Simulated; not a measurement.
# V_N-Cd_Al in AlN (P6_3mc), charge 0

Aim: the structure, spin and electronic states of V_N-Cd_Al in AlN (P6_3mc) with charge 0. The model is a cell of 72 host atoms with 1 site emptied and Cd put on another atom's site.

Program: an electronic-structure code. Level of theory: plane-wave PAW DFT, r2SCAN; relaxation and single points of a defect supercell. Results are calculated unless marked as measured.

## Step 1: Starting point

The cell holds 71 atoms: 35 Al, 35 N and 1 Cd. Cell: a = 9.320 Å, b = 9.320 Å, c = 9.956 Å, α = 90.0°, β = 90.0°, γ = 120.0°. It derives from AlN (space group P6_3mc). Nearest the centre at fractional (0.667, 0.500, 0.470): Cd57 at 0.94 Å, Al33 at 2.37 Å, N63 at 2.37 Å, Al26 at 2.39 Å, N66 at 2.39 Å, N58 at 2.39 Å, Al34 at 2.39 Å, N59 at 2.92 Å.

As a file:

```xyz
71
Lattice="9.3196 0.0000 0.0000 -4.6598 8.0710 0.0000 0.0000 0.0000 9.9565" Properties=species:S:1:pos:R:3 pbc="T T T"
Al    1.5533    0.8968    2.4852
Al    0.0000    1.7936    4.9743
N     1.5533    0.8968    4.3848
N     0.0000    1.7936    1.8957
Al    1.5533    0.8968    7.4634
Al    0.0000    1.7936    9.9525
N     1.5533    0.8968    9.3631
N     0.0000    1.7936    6.8739
Al    0.0000    3.5871    2.4852
Al   -1.5533    4.4839    4.9743
N     0.0000    3.5871    4.3848
N    -1.5533    4.4839    1.8957
Al    0.0000    3.5871    7.4634
Al   -1.5533    4.4839    9.9525
N     0.0000    3.5871    9.3631
N    -1.5533    4.4839    6.8739
Al   -1.5533    6.2774    2.4852
Al   -3.1065    7.1742    4.9743
N    -1.5533    6.2774    4.3848
N    -3.1065    7.1742    1.8957
Al   -1.5533    6.2774    7.4634
Al   -3.1065    7.1742    9.9525
N    -1.5533    6.2774    9.3631
N    -3.1065    7.1742    6.8739
Al    4.6598    0.8968    2.4852
Al    3.1065    1.7936    4.9743
N     4.6598    0.8968    4.3848
N     3.1065    1.7936    1.8957
Al    4.6598    0.8968    7.4634
Al    3.1065    1.7936    9.9525
N     4.6598    0.8968    9.3631
N     3.1065    1.7936    6.8739
Al    3.1065    3.5871    2.4852
Al    1.5533    4.4839    4.9743
N     1.5533    4.4839    1.8957
Al    3.1065    3.5871    7.4634
Al    1.5533    4.4839    9.9525
N     3.1065    3.5871    9.3631
N     1.5533    4.4839    6.8739
Al    1.5533    6.2774    2.4852
Al    0.0000    7.1742    4.9743
N     1.5533    6.2774    4.3848
N     0.0000    7.1742    1.8957
Al    1.5533    6.2774    7.4634
Al    0.0000    7.1742    9.9525
N     1.5533    6.2774    9.3631
N     0.0000    7.1742    6.8739
Al    7.7663    0.8968    2.4852
Al    6.2130    1.7936    4.9743
N     7.7663    0.8968    4.3848
N     6.2130    1.7936    1.8957
Al    7.7663    0.8968    7.4634
Al    6.2130    1.7936    9.9525
N     7.7663    0.8968    9.3631
N     6.2130    1.7936    6.8739
Al    6.2130    3.5871    2.4852
Cd    4.6598    4.4839    4.9743
N     6.2130    3.5871    4.3848
N     4.6598    4.4839    1.8957
Al    6.2130    3.5871    7.4634
Al    4.6598    4.4839    9.9525
N     6.2130    3.5871    9.3631
N     4.6598    4.4839    6.8739
Al    4.6598    6.2774    2.4852
Al    3.1065    7.1742    4.9743
N     4.6598    6.2774    4.3848
N     3.1065    7.1742    1.8957
Al    4.6598    6.2774    7.4634
Al    3.1065    7.1742    9.9525
N     4.6598    6.2774    9.3631
N     3.1065    7.1742    6.8739
```

Known beforehand: the electronic dielectric constant, (4.49, 4.49, 4.72), and the static one, (8.15, 8.15, 9.65), computed on the host (DFPT, PBEsol, on the r2SCAN cell), and a cell off the functional's own equilibrium shifts the ionic part.

The cell's shortest repeat is 9.3 Å.

## Step 2: Relaxation, r2SCAN

Random displacements of about 0.05 Å break the site symmetry at the start, so that the relaxation can reach a distorted minimum if there is one. Forces are taken at one point at (¼, ¼, ¼).

The input, q0.relax/input.yaml:

```yaml
crystal:
  lattice:
    - [3.10652185, 3.0e-08, 0.0]
    - [-1.55326095, 2.69032682, 0.0]
    - [0.0, 0.0, 4.97823886]
  atoms:
    - { symbol: Al, position: [0.66666667, 0.33333333, 0.49920333] }
    - { symbol: Al, position: [0.33333333, 0.66666667, 0.99920333] }
    - { symbol: "N", position: [0.66666667, 0.33333333, 0.88079667] }
    - { symbol: "N", position: [0.33333333, 0.66666667, 0.38079667] }
  supercell: [3, 3, 2]
  defects: [{ vacancy: 34 }, { substitution: { at: 57, symbol: Cd } }]
basis:
  ecutwfc: 500
  xc_grid: 2
hamiltonian:
  xc: r2scan
  pseudopotentials: { kind: paw, paw: { folder: soft_1 } }
kpoints:
  mp_grid: { grid: [1, 1, 1], shift: [0.25, 0.25, 0.25] }
scf:
  occupations: { method: fixed }
  max_iter: 80
output:
  forces: true
  charged_corrections:
    epsilon: [4.49, 4.49, 4.72]
    static_epsilon: [8.15, 8.15, 9.65]
    defect_position: [0.666667, 0.5, 0.47]
relax:
  f_tol: 0.02
  max_steps: 80
  random_displacement: { amplitude: 0.05, seed: 3997 }
checkpoint:
  write: "../q0.relax.run"
  compress: false
  write_wavefunctions: true
  write_every: 100000
```

Launch:

```console
dft run input.yaml --threads 8 --pin off --max-ram 15073MiB --backend cpu --events-out ev --progress --plain --runs-dir out
```

Numbers of over 12 decimals in the logs are rounded to 6 here.

What it wrote:

```text
[... repeated set-up lines and file paths are left out, and long positions are rounded to six places ...]
Engine: dft, aarch64-unknown-linux-gnu
Pseudopotentials: kind: paw
Pseudopotential: Al, paw, valence charge 3, recommended cutoff 500 eV (meta_gga), soft_1/Al.paw
Pseudopotential: N, paw, valence charge 5, recommended cutoff 500 eV (meta_gga), soft_1/N.paw
Pseudopotential: Cd, paw, valence charge 20, recommended cutoff 500 eV (meta_gga), soft_1/Cd.paw
Functional definition: r2SCAN
  parameter k0 = 0.174
  parameter k1 = 0.065
  parameter a1 = 4.9479
  exchange = r2scan_x(k0 = k0, k1 = k1, a1 = a1)
  correlation = r2scan_c
Crystal: 71 atoms, lattice volume = 748.907 Å³
Basis set: ecut = 500 eV, 18913 PW (Γ), exchange–correlation on 144×144×150 points (8 copies of the dense FFT grid, shifted against one another)
Bands: 221, of which v1, the nominal top of the filled ones, is band 150 counted from 1 (149 counted from 0)
Symmetry: 1 space group operations
k-points: 1
Non-local potential: Al, projectors of the file, l = 0: 2, l = 1: 2, l = 2: 1
Non-local potential: N, projectors of the file, l = 0: 2, l = 1: 2, l = 2: 1
Non-local potential: Cd, projectors of the file, l = 0: 3, l = 1: 2, l = 2: 2, l = 3: 1
PAW form: soft (Blöchl's): semilocal exchange-correlation on the pseudo side does not see the compensation charge
PAW frozen core: Al, regenerated for the run's functional (the file was generated under x = pbe(κ = 0.804, μ = 0.219515), c = pbe(β = 0.066725))
PAW frozen core: N, regenerated for the run's functional (the file was generated under x = pbe(κ = 0.804, μ = 0.219515), c = pbe(β = 0.066725))
PAW frozen core: Cd, regenerated for the run's functional (the file was generated under x = pbe(κ = 0.804, μ = 0.219515), c = pbe(β = 0.066725))
PAW one-centre angular grid: Al, 302 points (default); XC on 160 Gauss nodes
PAW one-centre angular grid: N, 302 points (default); XC on 160 Gauss nodes
PAW one-centre angular grid: Cd, 590 points (default); XC on 160 Gauss nodes
Initial density: superposition of atomic densities (chi_scale 0.1, normalization cell, long waves kept (reshape's long-wave potential 0.59 eV rms))
Initial wavefunctions: pseudopotential atomic-orbital guess
Functional: x = r2scan, c = r2scan; τ floored in thin density (d = 2e-4 eV/Å³)
SCF iter   1: F=—  HF=-40794.418792 eV  |F-HF|=—  |Δ(HF+E_count)|=         —  Δρ=1.33e-1  dr2=1.69e2  dr2_τ=1.87e1  ethr=3.10e-3  ⟨swp⟩=5.0  Hψ=709  notcnv=0  defer=68
preconditioner: auto → Resta (q_TF=auto, 2.342 Å⁻¹)  ε∞=3.3  [insulator: Δε(μ)=4.099 eV  Ē_g=15.259 eV  n_scr=162 (ndim 8)  ℏωp=23.2 eV  f_vac=0.000  ε∞_Penn≈3.3]
SCF iter   2: F=—  HF=-40752.900728 eV  |F-HF|=—  |Δ(HF+E_count)|=    4.15e1  Δρ=4.62e-2  dr2=1.22e1  dr2_τ=3.57e0  ethr=3.10e-3  ⟨swp⟩=3.0  Hψ=393  notcnv=0  defer=68
SCF iter   3: F=—  HF=-40756.279003 eV  |F-HF|=—  |Δ(HF+E_count)|=    3.38e0  Δρ=2.37e-2  dr2=2.84e0  dr2_τ=1.50e-1  ethr=3.10e-3  ⟨swp⟩=3.0  Hψ=343  notcnv=0  defer=68
SCF iter   4: F=—  HF=-40756.610908 eV  |F-HF|=—  |Δ(HF+E_count)|=   3.32e-1  Δρ=3.01e-3  dr2=5.18e-2  dr2_τ=7.67e-3  ethr=9.45e-4  ⟨swp⟩=3.0  Hψ=311  notcnv=0  defer=68
SCF iter   5: F=—  HF=-40756.606510 eV  |F-HF|=—  |Δ(HF+E_count)|=   4.40e-3  Δρ=1.11e-3  dr2=7.37e-3  dr2_τ=7.70e-4  ethr=1.73e-5  ⟨swp⟩=3.0  Hψ=383  notcnv=0  defer=69
SCF iter   6: F=—  HF=-40756.605285 eV  |F-HF|=—  |Δ(HF+E_count)|=   1.22e-3  Δρ=2.45e-4  dr2=4.15e-4  dr2_τ=3.30e-5  ethr=2.46e-6  ⟨swp⟩=2.0  Hψ=310  notcnv=0  defer=69
SCF iter   7: F=—  HF=-40756.605458 eV  |F-HF|=—  |Δ(HF+E_count)|=   1.72e-4  Δρ=7.35e-5  dr2=3.95e-5  dr2_τ=4.29e-6  ethr=1.38e-7  ⟨swp⟩=2.0  Hψ=266  notcnv=0  defer=69
SCF iter   8: F=-40756.605454 eV  HF=-40756.605458 eV  |F-HF|=3.49e-6  |Δ(HF+E_count)|=   1.76e-7  Δρ=2.84e-5  dr2=5.32e-6  dr2_τ=7.64e-7  ethr=3.33e-9  ⟨swp⟩=4.0  Hψ=636  notcnv=0
SCF 1 converged in 8 iterations: F = -40756.605454 eV  dr2 = 5.32e-6
  greatest PAW one-centre occupation: 1.002 electrons in one spin orbital (limit 2), on the Cd atom at site 56 (counted from 0), in its partial waves of l = 0
relax step   1: F+E_penalty+E_count = -40756.60545429 eV  Δ(F+E_penalty+E_count) = +0.000e0 eV  max|allowed force component| = 8.813e0 eV/Å  Δτ_max = 0.0000 Å  (8 SCF iters, dr2 threshold 1.00e-5 eV, accepted)
[... the SCF cycles and remarks between the steps are left out from here to the last step ...]
relax step   2: F+E_penalty+E_count = -40760.46093281 eV  Δ(F+E_penalty+E_count) = -3.855e0 eV  max|allowed force component| = 2.780e0 eV/Å  Δτ_max = 0.1794 Å  (6 SCF iters, dr2 threshold 1.00e-4 eV, accepted)
relax step   3: F+E_penalty+E_count = -40761.60551490 eV  Δ(F+E_penalty+E_count) = -1.145e0 eV  max|allowed force component| = 7.710e-1 eV/Å  Δτ_max = 0.1910 Å  (6 SCF iters, dr2 threshold 1.00e-4 eV, accepted)
relax step   4: F+E_penalty+E_count = -40761.66603999 eV  Δ(F+E_penalty+E_count) = -6.053e-2 eV  max|allowed force component| = 3.599e-1 eV/Å  Δτ_max = 0.2000 Å  (6 SCF iters, dr2 threshold 4.57e-5 eV, accepted)
relax step   5: F+E_penalty+E_count = -40761.70567158 eV  Δ(F+E_penalty+E_count) = -3.963e-2 eV  max|allowed force component| = 9.904e-2 eV/Å  Δτ_max = 0.0679 Å  (6 SCF iters, dr2 threshold 9.96e-6 eV, accepted)
relax step   6: F+E_penalty+E_count = -40761.70723173 eV  Δ(F+E_penalty+E_count) = -1.560e-3 eV  max|allowed force component| = 3.103e-2 eV/Å  Δτ_max = 0.0074 Å  (5 SCF iters, dr2 threshold 7.43e-7 eV, accepted)
relax step   7: F+E_penalty+E_count = -40761.70086563 eV  Δ(F+E_penalty+E_count) = +6.366e-3 eV  max|allowed force component| = 9.198e-2 eV/Å  Δτ_max = 0.0116 Å  (6 SCF iters, rejected (line search))
SCF iter   1: F=—  HF=-40761.709825 eV  |F-HF|=—  |Δ(HF+E_count)|=         —  Δρ=8.20e-4  dr2=6.01e-3  dr2_τ=2.65e-2  ethr=1.95e-5  ⟨swp⟩=5.0  Hψ=428  notcnv=0  defer=69
SCF iter   2: F=—  HF=-40761.708649 eV  |F-HF|=—  |Δ(HF+E_count)|=   1.18e-3  Δρ=4.83e-4  dr2=1.99e-3  dr2_τ=2.68e-5  ethr=2.00e-6  ⟨swp⟩=2.0  Hψ=342  notcnv=0  defer=69
SCF iter   3: F=—  HF=-40761.708085 eV  |F-HF|=—  |Δ(HF+E_count)|=   5.64e-4  Δρ=1.00e-4  dr2=5.06e-5  dr2_τ=8.98e-6  ethr=6.64e-7  ⟨swp⟩=2.0  Hψ=288  notcnv=0  defer=66
SCF iter   4: F=—  HF=-40761.707597 eV  |F-HF|=—  |Δ(HF+E_count)|=   4.88e-4  Δρ=3.95e-5  dr2=7.31e-6  dr2_τ=7.59e-7  ethr=1.69e-8  ⟨swp⟩=2.0  Hψ=305  notcnv=0  defer=66
SCF iter   5: F=—  HF=-40761.707601 eV  |F-HF|=—  |Δ(HF+E_count)|=   4.59e-6  Δρ=1.73e-5  dr2=2.29e-6  dr2_τ=3.32e-7  ethr=2.44e-9  ⟨swp⟩=2.0  Hψ=296  notcnv=0  defer=66
SCF iter   6: F=-40761.707601 eV  HF=-40761.707601 eV  |F-HF|=3.32e-9  |Δ(HF+E_count)|=   2.70e-7  Δρ=2.44e-6  dr2=4.27e-8  dr2_τ=3.38e-9  ethr=3.33e-11  ⟨swp⟩=3.0  Hψ=652  notcnv=0
SCF 8 converged in 6 iterations: F = -40761.707601 eV  dr2 = 4.27e-8
relax step   8: F+E_penalty+E_count = -40761.70760114 eV  Δ(F+E_penalty+E_count) = -3.694e-4 eV  max|allowed force component| = 7.632e-3 eV/Å  Δτ_max = 0.0033 Å  (6 SCF iters, accepted)
NSCF: frozen V_eff on 1 k-points
the band table was solved once a step of the walk had ended and its energy, with any forces and stress, was formed, with the checks that follow a solve (1193 applications of the Hamiltonian). They found nothing against the state; [...]
iter 1 solved again at ethr=1.43e-11 eV; its pass at ethr=3.10e-3 eV (dr2=4.29e-8 eV) is discarded
SCF iter   1: F=—  HF=-40761.707601 eV  |F-HF|=—  |Δ(HF+E_count)|=         —  Δρ=2.44e-6  dr2=4.26e-8  dr2_τ=3.38e-9  ethr=1.43e-11  ⟨swp⟩=1.0  Hψ=617  notcnv=0
SCF iter   2: F=-40761.707601 eV  HF=-40761.707601 eV  |F-HF|=8.35e-9  |Δ(HF+E_count)|=   5.19e-9  Δρ=1.29e-6  dr2=1.16e-8  dr2_τ=5.13e-10  ethr=1.42e-11  ⟨swp⟩=3.0  Hψ=524  notcnv=0
SCF 9 converged in 2 iterations: F = -40761.707601 eV  dr2 = 1.16e-8
NSCF: frozen V_eff on 1 k-points
the band table was solved once a step of the walk had ended and its energy, with any forces and stress, was formed, with the checks that follow a solve (789 applications of the Hamiltonian). They found nothing against the state; [...]
SCF converged after 2 iterations
Free energy (F): -40761.707601 eV
Harris-Foulkes:  -40761.707601 eV  (|F-HF|=8.35e-9)
Internal energy: -40761.707601 eV  (E = F + TS)
E sigma→0 (E₀):  -40761.707601 eV
Fermi energy:    7.615976 eV
--- Per-component energies (eV) ---
  E_band       = -65.752030
  E_kinetic    = 5965.041616
  E_local      = -11986.171298  (includes V_loc(G=0)·N_el)
  E_nonlocal   = 1648.346752
  E_hartree    = 4927.039840
  E_xc         = -3520.730501
  E_vxc        = -4345.353295  (∫ρ·V_xc dr)
  E_paw        = -25294.095921  (= ΣΔE_a)
  E_vpaw       = -1436.774804  (= ΣTr[D̂ρ^β])
  E_aug_tail   = 0.000379  (compensation charges beyond the density's cutoff)
  E_vtau       = 235.079240  (kinetic-family band-sum trace: ∫τ·v_τ [+ j·A + Jᵃ·Aᵃ] dr)
  E_ewald      = -12497.435152
  E_core_change = -3.703316  (= ΣΔE_core)
  E_smearing   = -0.000000  (= −TS)
  E_closure    = 0.000000  (closes the sum)
  Σ components = -40761.707601   (vs F -40761.707601, Δ=0.00e0)
--- Forces (eV/Å), atoms counted from 1 ---
  atom   1  Al     0.00040433    -0.00176304    -0.00067195
  atom   2  Al    -0.00111110     0.00057674    -0.00071374
  [... 23 atoms left out ...]
  atom  26  Al     0.00024689     0.00595831    -0.00066616
  [... 6 atoms left out ...]
  atom  33  Al     0.00067221    -0.00070322    -0.00166707
  atom  34  Al     0.00496013    -0.00202092    -0.00069981
  [... 1 atom left out ...]
  atom  36  Al    -0.00212338    -0.00150856    -0.00114306
  [... 20 atoms left out ...]
  atom  57  Cd     0.00068691     0.00064399    -0.00749043
  atom  58  N     -0.00112696    -0.00178754     0.00168106
  atom  59  N      0.00174134     0.00167032     0.00153928
  [... 3 atoms left out ...]
  atom  63  N     -0.00069775    -0.00103418     0.00029671
  atom  64  Al    -0.00058156    -0.00540363     0.00192096
  [... 1 atom left out ...]
  atom  66  N     -0.00205667     0.00028758     0.00160086
  [... 5 atoms left out ...]
  max |Σ_I F_I| component: 1.03e-2 eV/Å
--- Band table (eV) ---
  k-point 0: bands = ["-96.1545", "-56.3060", "-56.2942", "-56.2716", [... 213 left out ...] "17.9088", "17.9755", "18.0214", "18.1000"]
--- Relaxed structure (8 steps of the walk, 7 accepted, 0 SCFs on fresh bases) ---
  F+E_penalty+E_count = -40761.70760114 eV   max|allowed force component| = 7.632e-3 eV/Å
  atoms:
    - { symbol: Al, position: [0.221989, 0.110204, 0.250804] }
    - { symbol: Al, position: [0.110949, 0.221130, 0.499872] }
    [... 23 atoms left out ...]
    - { symbol: Al, position: [0.441766, 0.213460, 0.503314] }
    [... 6 atoms left out ...]
    - { symbol: Al, position: [0.558711, 0.445402, 0.231823] }
    - { symbol: Al, position: [0.441436, 0.560434, 0.503669] }
    [... 1 atom left out ...]
    - { symbol: Al, position: [0.554102, 0.443197, 0.755318] }
    [... 20 atoms left out ...]
    - { symbol: Cd, position: [0.722710, 0.527190, 0.485567] }
    - { symbol: N, position: [0.895064, 0.434762, 0.434094] }
    - { symbol: N, position: [0.781784, 0.556860, 0.187137] }
    [... 3 atoms left out ...]
    - { symbol: N, position: [0.773977, 0.552926, 0.708540] }
    - { symbol: Al, position: [0.891282, 0.780619, 0.248883] }
    [... 1 atom left out ...]
    - { symbol: N, position: [0.895221, 0.793017, 0.434096] }
    [... 5 atoms left out ...]
```

Wall time 47 s (8 threads of Arm Neoverse V2, shared host); peak memory 1.7 GiB; 5.7 min of CPU time.

Step by step:

```csv
step,energy less that of the first step (eV),largest force component (eV/Å)
1,0.0000,8.8130
2,-3.8555,2.7800
3,-5.0001,0.7710
4,-5.0606,0.3599
5,-5.1002,0.0990
6,-5.1018,0.0310
7,-5.0954,0.0920
8,-5.1021,0.0076
```

Relaxation step 7 was tried and not accepted.

The atoms that moved most (Å, from the sites as typed, ahead of the random displacement, the mean shift of all atoms taken out):

```csv
atom,dx,dy,dz,length
Cd57,-0.380,-0.222,-0.138,0.461
N63,-0.022,-0.014,0.182,0.184
Al33,0.026,0.015,-0.175,0.178
N66,-0.011,0.130,-0.061,0.144
N58,0.104,-0.071,-0.061,0.140
Al34,-0.049,0.047,0.042,0.080
Al26,0.017,-0.064,0.039,0.076
N38,-0.021,-0.009,0.061,0.066
```

The largest force component ends at 0.0076 eV/Å, within the tolerance of 0.02 eV/Å. The energy fell by 5.10 eV, counted from the randomly displaced start.

Neighbours of the ideal centre at the end:

```csv
atom,distance (Å)
Cd57,0.478
Al34,2.453
Al26,2.457
N66,2.511
N58,2.514
Al33,2.526
N63,2.528
N59,2.966
Al36,2.983
```

[end of part 1 of 2]

[Logs are printed without paths, hosts, clocks, repeated set-up lines and the standing remarks that a program may print on its own settings, such as how far it seeks lower states.]

[Hosts, paths, dates, database ids (printed as entryN), source tags and the programs' standing remarks are cut or masked in the printed files.]

[A defect's name tells the site on which it was built; relaxed atoms can leave that site.]

[For some hosts the program warned that the k-mesh of the response run may be too coarse for force constants and the static dielectric constant; such warnings are not shown here.]
